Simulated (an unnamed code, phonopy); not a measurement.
# CsH: optical frequency at Gamma without the LO-TO term against V/V0, fitted and tested on a withheld row

The database entry behind the starting cell differs from later determinations by our own check (0.1 to 0.3 % short, probably kX units), so it need not match the best structure at ambient conditions.

System: CsH, 1 Cs and 1 H in the cell, space group Fm-3m. Cell as run: a = 4.421, b = 4.421, c = 4.421 Å, angles 60.0, 60.0, 60.0°, 2 atoms. From the study “CsH (Fm-3m): phonons against volume”.

Method: DFT PBEsol, scalar-relativistic, plane waves, PAW (unnamed code). Settings shared by all rows: cutoff 420 eV.

The table, with one value held back:

| V/V0 | optical frequency at Gamma without the LO-TO term (cm⁻¹) |
| --- | --- |
| 0.97 | 425.05 |
| 0.985 | ? |
| 1 | 402.09 |
| 1.015 | 390.87 |
| 1.03 | 379.76 |
| 1.05 | 365.21 |

Q: Choose a law, fit it, and give the withheld optical frequency at Gamma without the LO-TO term (V/V0 = 0.985).

**Law.** A mode with a constant Grüneisen parameter γ obeys ln ω = const − γ ln V, a straight line in u = ln(V/1.015). In symbols, ln ω = c0 + c1 u, with optical frequency at Gamma without the LO-TO term in cm⁻¹.

**Fit.** Least squares on 5 rows: the means are -0.002333 for u and 5.97146 for ln ω; the sums about the means are Sxx = 0.00361546 and Sxy = -0.00691173. So c1 = Sxy/Sxx = -1.9117 and c0 = 5.97146 − c1 × (-0.002333) = 5.967.

| V/V0 | u | ln ω | computed | fit | computed − fit |
| --- | --- | --- | --- | --- | --- |
| 0.97 | -0.045348 | 6.0522 | 425.05 | 425.682 | -0.632 |
| 1 | -0.014889 | 5.9967 | 402.09 | 401.603 | 0.487 |
| 1.015 | 0 | 5.9684 | 390.87 | 390.333 | 0.537 |
| 1.03 | 0.01467 | 5.9395 | 379.76 | 379.538 | 0.222 |
| 1.05 | 0.033902 | 5.9005 | 365.21 | 365.838 | -0.628 |

The slope gives γ = −c1 = 1.91: the frequency falls as the cell expands.

**Prediction.** At V/V0 = 0.985, u = -0.030002, the fit gives ln ω = 6.0244, so the law predicts 413.375 cm⁻¹. The computed value is 413.48 cm⁻¹, 0.105 above the prediction (under 0.1 % of it). The row lies between fitted rows, so this is an interpolation.

Wall times in the study that this comes from, which may hold more runs than are used here (unnamed code, PBEsol, CsH, 2 atoms, cutoff 420 eV), all on 2 threads of Arm Neoverse V2, shared host:

| run | k-mesh | q-mesh | runs | wall time |
| --- | --- | --- | --- | --- |
| SCF | 6×6×6 | – | 1 | 0.51 s |
| cell relaxation | 8×8×8 | – | 2 | 2 to 2.8 s each |
| DFPT phonons | 8×8×8 | 4×4×4 | 6 | 91 s to 1.8 min each |
| SCF | 8×8×8 | – | 7 | 0.63 to 0.87 s each |

[Hosts, paths, dates, database ids (printed as entryN), source tags and the programs' standing remarks are cut or masked in the printed files.]

[A step with changed settings may run another functional than the one named; its input shows which.]
